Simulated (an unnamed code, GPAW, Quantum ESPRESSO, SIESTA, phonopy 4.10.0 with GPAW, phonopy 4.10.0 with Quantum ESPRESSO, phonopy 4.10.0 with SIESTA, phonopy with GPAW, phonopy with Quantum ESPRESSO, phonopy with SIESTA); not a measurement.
# TlCl (Pm-3m): modes at Γ in several programs

Aim: the zone-centre modes of TlCl (Pm-3m) from the forces on displaced atoms, in more than one program.

Method: DFT LDA, scalar-relativistic, plane waves, JTH PAW pseudopotentials (first level), in Quantum ESPRESSO 7.5.

Report form: the programs' logs are mostly left out.

The database entry behind the starting cell differs from later determinations by our own check (0.1 to 0.3 % short, probably kX units), so it need not match the best structure at ambient conditions.

## Step 1: The starting structure

The structure is cubic, space group Pm-3m (No. 221). The conventional cell has a = 3.834 Å, b = 3.834 Å, c = 3.834 Å, α = 90.00°, β = 90.00°, γ = 90.00°. Nearest to Tl lie 8 Cl at 3.32 Å. Nearest to Cl lie 8 Tl at 3.32 Å. Farther neighbours and most contacts between anions are not listed.

## Step 2: A first look

A cheap run with smearing and empty bands tells whether the crystal has a gap, which sets the smearing width and the k meshes later on.

This step: DFT LDA, scalar-relativistic, plane waves, PAW; PAW set soft_1 (unnamed code).

input.yaml

```yaml
crystal:
  lattice:
    - [3.834, 0.0, 0.0]
    - [0.0, 3.834, 0.0]
    - [0.0, 0.0, 3.834]
  atoms:
    - { symbol: Tl, position: [0.0, 0.0, 0.0] }
    - { symbol: Cl, position: [0.5, 0.5, 0.5] }
kpoints:
  mp_grid: { grid: [6, 6, 6] }
hamiltonian:
  xc: lda
  pseudopotentials: { kind: paw, paw: { folder: soft_1 }, xc_functional: pbe }
scf:
  occupations: { method: gaussian, width: 0.1 }
output:
  forces: true
  stress: true
  eigenvalues: true
```

Run with:

```sh
> dft run input.yaml --threads 4 --pin off --max-ram 9216MiB --backend cpu --events-out ev --progress --plain --runs-dir out
```

It took 1.1 s on 4 threads of Arm Neoverse V1, shared host; peak memory 0.28 GiB.

Worked out from the results:

```yaml
pressure: -3.151 GPa
gap_on_the_k_mesh: 1.871 eV
volume_per_atom: 28.18 Å³
```

A gap of 1.9 eV opens on this mesh, so the crystal is taken as an insulator; the start stands at -3.2 GPa.

## Step 3: The level's own cell, Quantum ESPRESSO LDA

A level has its own equilibrium cell, which is sought here; levels that aren't relaxed below take the first one's cell. Plane waves with JTH PAW potentials: the basis doesn't move with the atoms and converges with the cutoff.

This step: DFT LDA, scalar-relativistic, plane waves, JTH PAW pseudopotentials (Quantum ESPRESSO 7.5).

relax.py

```python
import os
import numpy as np
from ase.io import read, write
from ase.calculators.espresso import Espresso, EspressoProfile
from ase.constraints import FixSymmetry
from ase.optimize import BFGS
from ase.filters import FrechetCellFilter

def calculator(label):
    return Espresso(profile=EspressoProfile(command='mpirun -n 4 pw.x -nk 4', pseudo_dir=os.path.abspath('pseudo')), directory=label,
                    pseudopotentials={'Tl': 'Tl.upf', 'Cl': 'Cl.upf'}, kpts=(6, 6, 6),
                    input_data=dict(ecutwfc=54.0, ecutrho=270.0, occupations='smearing', smearing='gaussian', degauss=0.002, conv_thr=1e-10,
                                    mixing_beta=0.7, electron_maxstep=200, tprnfor=True, tstress=True))

atoms = read('POSCAR')
atoms.set_constraint(FixSymmetry(atoms, symprec=1e-3))
atoms.calc = calculator('relax')
opt = BFGS(FrechetCellFilter(atoms), trajectory='relax.traj')
if not opt.run(fmax=0.002, steps=80):
    raise RuntimeError('relaxation not converged')
print('cell', atoms.cell.cellpar().round(4), 'volume per atom', round(atoms.get_volume() / len(atoms), 4))
```

POSCAR

```
Tl Cl
 1.0000000000000000
     3.8340000000000001    0.0000000000000000    0.0000000000000000
     0.0000000000000000    3.8340000000000001    0.0000000000000000
     0.0000000000000000    0.0000000000000000    3.8340000000000001
 Tl  Cl 
   1   1
Direct
  0.0000000000000000  0.0000000000000000  0.0000000000000000
  0.5000000000000000  0.5000000000000000  0.5000000000000000
```

Run with:

```sh
> python relax.py
```

Relaxation path:

```tsv
step	energy less that of the first step (eV)	volume (Å³)
1	0.0000	56.36
2	-0.0137	55.63
3	-0.0597	48.83
4	-0.0658	50.22
5	-0.0655	50.01
```

```tsv
conventional cell, symmetrised	before	after	change
a (Å)	3.834	3.684	-3.9 %
b (Å)	3.834	3.684	-3.9 %
c (Å)	3.834	3.684	-3.9 %
volume (Å³/atom)	28.18	25.01	-11.3 %
```

Final coordinates:

```cif
data_structure
_symmetry_space_group_name_H-M 'P 1'
_symmetry_Int_Tables_number 1
_cell_length_a 3.6844
_cell_length_b 3.6844
_cell_length_c 3.6844
_cell_angle_alpha 90.000
_cell_angle_beta 90.000
_cell_angle_gamma 90.000
_cell_volume 50.01
loop_
_atom_site_label
_atom_site_type_symbol
_atom_site_fract_x
_atom_site_fract_y
_atom_site_fract_z
_atom_site_occupancy
Tl1 Tl 0.00000 0.00000 0.00000 1
Cl2 Cl 0.50000 0.50000 0.50000 1
```

Worked out from the results:

* volume per atom: 25.01 Å³

The cutoff is raised for this step, since the stress converges more slowly than the forces and a low one would shrink the cell.

## Step 4: Forces on displaced atoms, Quantum ESPRESSO LDA (own cell)

At the zone centre all cells move alike, so single atoms of the unit cell are moved, by 0.02 Å along the few directions that symmetry leaves unlike.

forces.py

```python
import os
import numpy as np
from ase.io import read, write
from ase.calculators.espresso import Espresso, EspressoProfile
from glob import glob

def calculator(label):
    return Espresso(profile=EspressoProfile(command='mpirun -n 4 pw.x -nk 4', pseudo_dir=os.path.abspath('pseudo')), directory=label,
                    pseudopotentials={'Tl': 'Tl.upf', 'Cl': 'Cl.upf'}, kpts=(6, 6, 6),
                    input_data=dict(ecutwfc=40.0, ecutrho=200.0, occupations='smearing', smearing='gaussian', degauss=0.002, conv_thr=1e-10,
                                    mixing_beta=0.7, electron_maxstep=200, tprnfor=True, tstress=False))

forces = []
for name in sorted(glob('POSCAR-*')):
    atoms = read(name, format='vasp')
    atoms.calc = calculator(name.replace('POSCAR', 'disp'))
    forces.append(atoms.get_forces())
    print(name, 'energy', round(atoms.get_potential_energy(), 6), 'eV  largest force', round(float(abs(forces[-1]).max()), 5), 'eV/A', flush=True)
np.save('forces.npy', np.array(forces))
```

POSCAR

```
Tl Cl
 1.0000000000000000
     3.6843971000000000    0.0000000000000000    0.0000000000000000
     0.0000000000000000    3.6843971000000000    0.0000000000000000
     0.0000000000000000    0.0000000000000000    3.6843971000000000
 Tl  Cl 
   1   1
Direct
  0.0000000000000000  0.0000000000000000  0.0000000000000000
  0.4999999999999999  0.4999999999999999  0.4999999999999999
```

displace.py

```python
import phonopy
from phonopy.interface.calculator import read_crystal_structure, write_supercells_with_displacements

cell, info = read_crystal_structure('POSCAR', interface_mode='vasp')
ph = phonopy.Phonopy(cell, supercell_matrix=[1, 1, 1], primitive_matrix='P')
ph.generate_displacements(distance=0.02)
write_supercells_with_displacements('vasp', ph.supercell, ph.supercells_with_displacements)
ph.save('phonopy_disp.yaml')
print(len(ph.supercells_with_displacements), 'displaced supercells of', len(ph.supercell), 'atoms')
```

Run with:

```sh
> python displace.py
> python forces.py
```

The largest force component is 0.0099 eV/Å. The forces are taken at 40 Ry, well under the cutoff of the relaxation, so they carry a larger basis error.

## Step 5: Force constants by phonopy, Quantum ESPRESSO LDA (own cell)

Forces over shifts give the constants, symmetry fills in the rest, and the drift of the forces is removed so that the acoustic modes vanish at Γ.

phonons.py

```python
import numpy as np
import phonopy

ph = phonopy.load('phonopy_disp.yaml', produce_fc=False, is_nac=False)
f = np.load('forces.npy')
ph.forces = f - f.mean(axis=1, keepdims=True)
ph.produce_force_constants()
ph.symmetrize_force_constants()
ph.run_qpoints([[0, 0, 0]])
print('THz', np.round(ph.qpoints.frequencies[0], 3))
ph.set_irreps([0, 0, 0], degeneracy_tolerance=0.05)
ph.show_irreps()
```

Run with:

```sh
> python phonons.py
```

Numbers from this step:

* highest optical zone-centre mode (no LO-TO term): 66.34 cm⁻¹
* lowest optical zone-centre mode: 66.34 cm⁻¹

No LO-TO term; unit eigenvectors of the mass-weighted matrix. The modes at Γ (shares of kinetic energy by element, %):

```tsv
mode	frequency (cm⁻¹)	symmetry	Tl %	Cl %
1	0.0	T1u	85	15
2	0.0	T1u	85	15
3	0.0	T1u	85	15
4	66.3	T1u	15	85
5	66.3	T1u	15	85
6	66.3	T1u	15	85
```

Displacements in mode 6 (66.3 cm⁻¹), the largest set to 1:
```
Tl1  0.00  0.00 -0.17
Cl2  0.00  0.00  1.00
```

The lowest optical mode at Γ lies at 66 cm⁻¹.

## Step 6: The level's own cell, GPAW LDA

A level has its own equilibrium cell, which is sought here; levels that aren't relaxed below take the first one's cell. Plane waves don't move with the atoms and converge with the cutoff; the PAW setups add fixed atomic parts.

This step: DFT LDA, scalar-relativistic, plane waves, GPAW PAW setups (GPAW 26.7.0).

relax.py

```python
import os
import numpy as np
from ase.io import read, write
from gpaw import GPAW, PW, FermiDirac
from ase.constraints import FixSymmetry
from ase.optimize import BFGS
from ase.filters import FrechetCellFilter

def calculator(label):
    return GPAW(mode=PW(650), xc='LDA', kpts={'size': (8, 8, 8), 'gamma': True}, occupations=FermiDirac(0.01),
                convergence={'forces': 1e-4, 'density': 1e-7}, maxiter=200, txt=label + '.txt')

atoms = read('POSCAR')
atoms.set_constraint(FixSymmetry(atoms, symprec=1e-3))
atoms.calc = calculator('relax')
opt = BFGS(FrechetCellFilter(atoms), trajectory='relax.traj')
if not opt.run(fmax=0.002, steps=80):
    raise RuntimeError('relaxation not converged')
print('cell', atoms.cell.cellpar().round(4), 'volume per atom', round(atoms.get_volume() / len(atoms), 4))
```

POSCAR is that of step 4.

Run with:

```sh
> mpirun -n 4 gpaw python relax.py
```

Relaxation path:

```tsv
step	energy less that of the first step (eV)	volume (Å³)
1	0.0000	50.01
2	0.0000	50.04
3	-0.0001	50.18
```

```tsv
conventional cell, symmetrised	before	after	change
a (Å)	3.684	3.689	+0.1 %
b (Å)	3.684	3.689	+0.1 %
c (Å)	3.684	3.689	+0.1 %
volume (Å³/atom)	25.01	25.09	+0.3 %
```

The relaxed structure:

```
Tl Cl
1.0
     3.68855    0.00000    0.00000
     0.00000    3.68855    0.00000
     0.00000    0.00000    3.68855
Tl Cl
1 1
Direct
  0.00000 0.00000 0.00000
  0.50000 0.50000 0.50000
```

Numbers from this step:

| Property | Result |
| --- | --- |
| volume per atom | 25.09 Å³ |

Its volume is 0.3 % above that of the first level. The cutoff is raised for this step, since the stress converges more slowly than the forces and a low one would shrink the cell.

## Step 7: Displaced cells, GPAW LDA (own cell)

forces.py

```python
import os
import numpy as np
from ase.io import read, write
from gpaw import GPAW, PW, FermiDirac
from glob import glob
from ase.parallel import parprint, world

def calculator(label):
    return GPAW(mode=PW(600), xc='LDA', kpts={'size': (8, 8, 8), 'gamma': True}, occupations=FermiDirac(0.01),
                convergence={'forces': 1e-4, 'density': 1e-7}, maxiter=200, txt=label + '.txt')

forces = []
for name in sorted(glob('POSCAR-*')):
    atoms = read(name, format='vasp')
    atoms.calc = calculator(name.replace('POSCAR', 'disp'))
    forces.append(atoms.get_forces())
    parprint(name, 'energy', round(atoms.get_potential_energy(), 6), 'eV  largest force', round(float(abs(forces[-1]).max()), 5), 'eV/A', flush=True)
if world.rank == 0:
    np.save('forces.npy', np.array(forces))
```

POSCAR

```
Tl Cl
 1.0000000000000000
     3.6885530999999987    0.0000000000000000    0.0000000000000000
     0.0000000000000000    3.6885530999999987    0.0000000000000000
     0.0000000000000000    0.0000000000000000    3.6885530999999987
 Tl  Cl 
   1   1
Direct
  0.0000000000000000  0.0000000000000000  0.0000000000000000
  0.4999999999999999  0.4999999999999999  0.4999999999999999
```

displace.py is that of step 4.

Run with:

```sh
> python displace.py
> mpirun -n 4 gpaw python forces.py
```

Numbers from this step:

* net force left over, by displaced cell: 0, 0 eV/Å

The largest force component is 0.0088 eV/Å.

## Step 8: From forces to phonons, GPAW LDA (own cell)

phonons.py is that of step 5.

Run with:

```sh
> python phonons.py
```

Numbers from this step:

```
highest optical zone-centre mode (no LO-TO term) : 62.8 cm⁻¹
lowest optical zone-centre mode                  : 62.8 cm⁻¹
```

No LO-TO term; unit eigenvectors of the mass-weighted matrix. The modes at Γ (shares of kinetic energy by element, %):

```tsv
mode	frequency (cm⁻¹)	symmetry	Tl %	Cl %
1	0.0	T1u	85	15
2	0.0	T1u	85	15
3	0.0	T1u	85	15
4	62.8	T1u	15	85
5	62.8	T1u	15	85
6	62.8	T1u	15	85
```

The highest optical mode goes from 66 cm⁻¹ in the first level to 63 cm⁻¹, in a cell 0.3 % larger, which alone would push it that way.

## Step 9: The two compared: Quantum ESPRESSO LDA JTH PAW 40 (own cell) and GPAW LDA 600 (own cell)

Both runs label their modes, so like is set beside like.

Numbers from this step:

| Quantity | Value |
| --- | --- |
| root-mean-square difference | 3.54 cm⁻¹ |
| largest difference | 3.54 cm⁻¹ |

Optical modes, paired by symmetry label. Frequencies side by side, by row:

```tsv
q (reciprocal lattice)	mode	Quantum ESPRESSO LDA JTH PAW 40 (own cell) (cm⁻¹)	GPAW LDA 600 (own cell) (cm⁻¹)
0 0 0	4	66.34	62.8
0 0 0	5	66.34	62.8
0 0 0	6	66.34	62.8
```

The largest difference on the solved modes is 3.5 cm⁻¹, 5.3 % of the first level's highest frequency, on a mode that goes from 66 to 63 cm⁻¹.

## Step 10: The level's own cell, SIESTA LDA DZP

A level has its own equilibrium cell, which is sought here; levels that aren't relaxed below take the first one's cell. Strictly confined atomic orbitals (DZP) keep the basis small; forces then carry an error of the basis and a ripple from the real-space grid.

This step: DFT LDA, numerical atomic orbitals (DZP), PseudoDojo norm-conserving pseudopotentials converted to PSML (SIESTA 5.4.2).

relax.py

```python
import os
import numpy as np
from ase.io import read, write
from ase.units import Rydberg
from ase.calculators.siesta import Siesta
from ase.calculators.siesta.parameters import Species
from ase.constraints import FixSymmetry
from ase.optimize import BFGS
from ase.filters import FrechetCellFilter

def calculator(label):
    return Siesta(label='siesta', directory=label, command='mpirun -n 4 siesta < PREFIX.fdf > PREFIX.out', xc='PW92', basis_set='DZP',
                  energy_shift=0.005 * Rydberg, mesh_cutoff=800 * Rydberg, spin='non-polarized', pseudo_path=os.path.abspath('pseudo'), symlink_pseudos=True,
                  species=[Species(symbol=e, basis_set='DZP', pseudopotential=e + '.psml') for e in ['Tl', 'Cl']],
                  fdf_arguments={'kgrid.MonkhorstPack': ['8 0 0 0.0', '0 8 0 0.0', '0 0 8 0.0'], 'SCF.DM.Tolerance': 1e-6, 'MaxSCFIterations': 200, 'SCF.MustConverge': True,
                                 'ElectronicTemperature': '0.01 eV', 'SCF.Mixer.Weight': 0.2, 'SCF.Mixer.History': 8, 'Diag.ParallelOverK': True,
                                 'Grid.CellSampling': ['0.5 0.5 0.0', '0.5 0.0 0.5', '0.0 0.5 0.5']})

atoms = read('POSCAR')
atoms.set_constraint(FixSymmetry(atoms, symprec=1e-3))
atoms.calc = calculator('relax')
opt = BFGS(FrechetCellFilter(atoms), trajectory='relax.traj')
if not opt.run(fmax=0.002, steps=80):
    raise RuntimeError('relaxation not converged')
print('cell', atoms.cell.cellpar().round(4), 'volume per atom', round(atoms.get_volume() / len(atoms), 4))
```

POSCAR

```
Tl Cl
 1.0000000000000000
     3.6843971000000000    0.0000000000000000    0.0000000000000000
     0.0000000000000000    3.6843971000000000    0.0000000000000000
     0.0000000000000000    0.0000000000000000    3.6843971000000000
 Tl  Cl 
   1   1
Direct
  0.0000000000000000  0.0000000000000000  0.0000000000000000
  0.4999999999999999  0.4999999999999999  0.4999999999999999
```

Run with:

```sh
> python relax.py
```

Hardly anything moved in the relaxation; the energy changed by under 0.2 meV an atom.

Numbers from this step:

* volume per atom: 25.00 Å³

Its volume is that of the first level within 0.05 %.

## Step 11: Displaced cells, SIESTA LDA DZP (own cell)

forces.py

```python
import os
import numpy as np
from ase.io import read, write
from ase.units import Rydberg
from ase.calculators.siesta import Siesta
from ase.calculators.siesta.parameters import Species
from glob import glob

def calculator(label):
    return Siesta(label='siesta', directory=label, command='mpirun -n 4 siesta < PREFIX.fdf > PREFIX.out', xc='PW92', basis_set='DZP',
                  energy_shift=0.005 * Rydberg, mesh_cutoff=800 * Rydberg, spin='non-polarized', pseudo_path=os.path.abspath('pseudo'), symlink_pseudos=True,
                  species=[Species(symbol=e, basis_set='DZP', pseudopotential=e + '.psml') for e in ['Tl', 'Cl']],
                  fdf_arguments={'kgrid.MonkhorstPack': ['8 0 0 0.0', '0 8 0 0.0', '0 0 8 0.0'], 'SCF.DM.Tolerance': 1e-6, 'MaxSCFIterations': 200, 'SCF.MustConverge': True,
                                 'ElectronicTemperature': '0.01 eV', 'SCF.Mixer.Weight': 0.2, 'SCF.Mixer.History': 8, 'Diag.ParallelOverK': True,
                                 'Grid.CellSampling': ['0.5 0.5 0.0', '0.5 0.0 0.5', '0.0 0.5 0.5']})

forces = []
for name in sorted(glob('POSCAR-*')):
    atoms = read(name, format='vasp')
    atoms.calc = calculator(name.replace('POSCAR', 'disp'))
    forces.append(atoms.get_forces())
    print(name, 'energy', round(atoms.get_potential_energy(), 6), 'eV  largest force', round(float(abs(forces[-1]).max()), 5), 'eV/A', flush=True)
np.save('forces.npy', np.array(forces))
```

POSCAR

```
Tl Cl
 1.0000000000000000
     3.6838577999999984    0.0000000000000000    0.0000000000000000
     0.0000000000000000    3.6838577999999984    0.0000000000000000
     0.0000000000000000    0.0000000000000000    3.6838577999999984
 Tl  Cl 
   1   1
Direct
  0.0000000000000000  0.0000000000000000  0.0000000000000000
  0.4999999999999999  0.4999999999999999  0.4999999999999999
```

displace.py is that of step 7.

Run with:

```sh
> python displace.py
> python forces.py
```

Worked out from the results:

- net force left over, by displaced cell: 1.90e-4, 0 eV/Å

The largest force component is 0.016 eV/Å.

## Step 12: From forces to phonons, SIESTA LDA DZP (own cell)

phonons.py is that of step 8.

Run with:

```sh
> python phonons.py
```

Numbers from this step:

```
highest optical zone-centre mode (no LO-TO term) : 83.98 cm⁻¹
lowest optical zone-centre mode                  : 83.98 cm⁻¹
```

No LO-TO term; unit eigenvectors of the mass-weighted matrix. The modes at Γ (shares of kinetic energy by element, %):

```tsv
mode	frequency (cm⁻¹)	symmetry	Tl %	Cl %
1	0.0	T1u	85	15
2	0.0	T1u	85	15
3	0.0	T1u	85	15
4	84.0	T1u	15	85
5	84.0	T1u	15	85
6	84.0	T1u	15	85
```

The highest optical mode goes from 66 cm⁻¹ in the first level to 84 cm⁻¹ in its own cell, of the same volume.

## Step 13: The two compared: Quantum ESPRESSO LDA JTH PAW 40 (own cell) and SIESTA LDA DZP (own cell)

Numbers from this step:

```yaml
root_mean_square_difference: 17.64 cm⁻¹
largest_difference: 17.64 cm⁻¹
```

Optical modes, paired by symmetry label. Frequencies side by side, by row:

```tsv
q (reciprocal lattice)	mode	Quantum ESPRESSO LDA JTH PAW 40 (own cell) (cm⁻¹)	SIESTA LDA DZP (own cell) (cm⁻¹)
0 0 0	4	66.34	83.98
0 0 0	5	66.34	83.98
0 0 0	6	66.34	83.98
```

The largest difference on the solved modes is 17.6 cm⁻¹, 27 % of the first level's highest frequency, on a mode that goes from 66 to 84 cm⁻¹. With one functional a miss of this size is no scatter between programs: it points to the atomic-orbital basis or the pseudopotentials of the second run.

## Step 14: All levels side by side

Results are set side by side.

Optical modes at the zone centre, no LO-TO term. Levels:

```tsv
level	volume (Å³/atom)	highest (cm⁻¹)	median (cm⁻¹)	lowest optical (cm⁻¹)	imaginary modes
Quantum ESPRESSO LDA JTH PAW 40 (own cell)	25.01	66.3	66.3	66.3	0
GPAW LDA 600 (own cell)	25.09	62.8	62.8	62.8	0
SIESTA LDA DZP (own cell)	25	84	84	84	0
```

The highest mode spans 62.8 to 84.0 cm⁻¹ over the rows.

## Step 15: Summary of results

```yaml
space_group_after_relaxation: Pm-3m
highest_and_lowest_optical_mode_quantum_espresso_lda_jth_paw_40_own_cell: 66 and 66 cm⁻¹
highest_and_lowest_optical_mode_gpaw_lda_600_own_cell: 63 and 63 cm⁻¹
highest_and_lowest_optical_mode_siesta_lda_dzp_own_cell: 84 and 84 cm⁻¹
highest_optical_zone_centre_mode_no_lo_to_term_first_level: 66.3 cm⁻¹
```

With Quantum ESPRESSO LDA the optical modes of TlCl at the zone centre lie at 66 cm⁻¹, so it is stable at Γ. Without the LO-TO term the highest polar mode is the transverse one. Each in its own relaxed cell, GPAW LDA 600 misses Quantum ESPRESSO LDA JTH PAW 40 by 5.3 %, and SIESTA LDA DZP, the farthest, misses it by 27 % of its highest frequency (root mean square). GPAW LDA 600 (own cell) and SIESTA LDA DZP (own cell) stand 32 % apart by the same measure. No row of the table has an imaginary mode at the zone centre; other wavevectors were not solved. No LO-TO term was added to the displaced-cell results, so polar modes near Γ lack their splitting. These are harmonic frequencies at zero temperature: anharmonic shifts and linewidths and thermal expansion are left out. Spin-orbit coupling is left out, which can matter for the heavy elements here. The unnamed code's run uses PAW files made for PBE under another functional.

[Host names and launcher messages were left out of these logs when they were recorded.]

[Logs are printed without paths, hosts, clocks, repeated set-up lines and the standing remarks that a program may print on its own settings, such as how far it seeks lower states.]

[Hosts, paths, dates, database ids (printed as entryN), source tags and the programs' standing remarks are cut or masked in the printed files.]
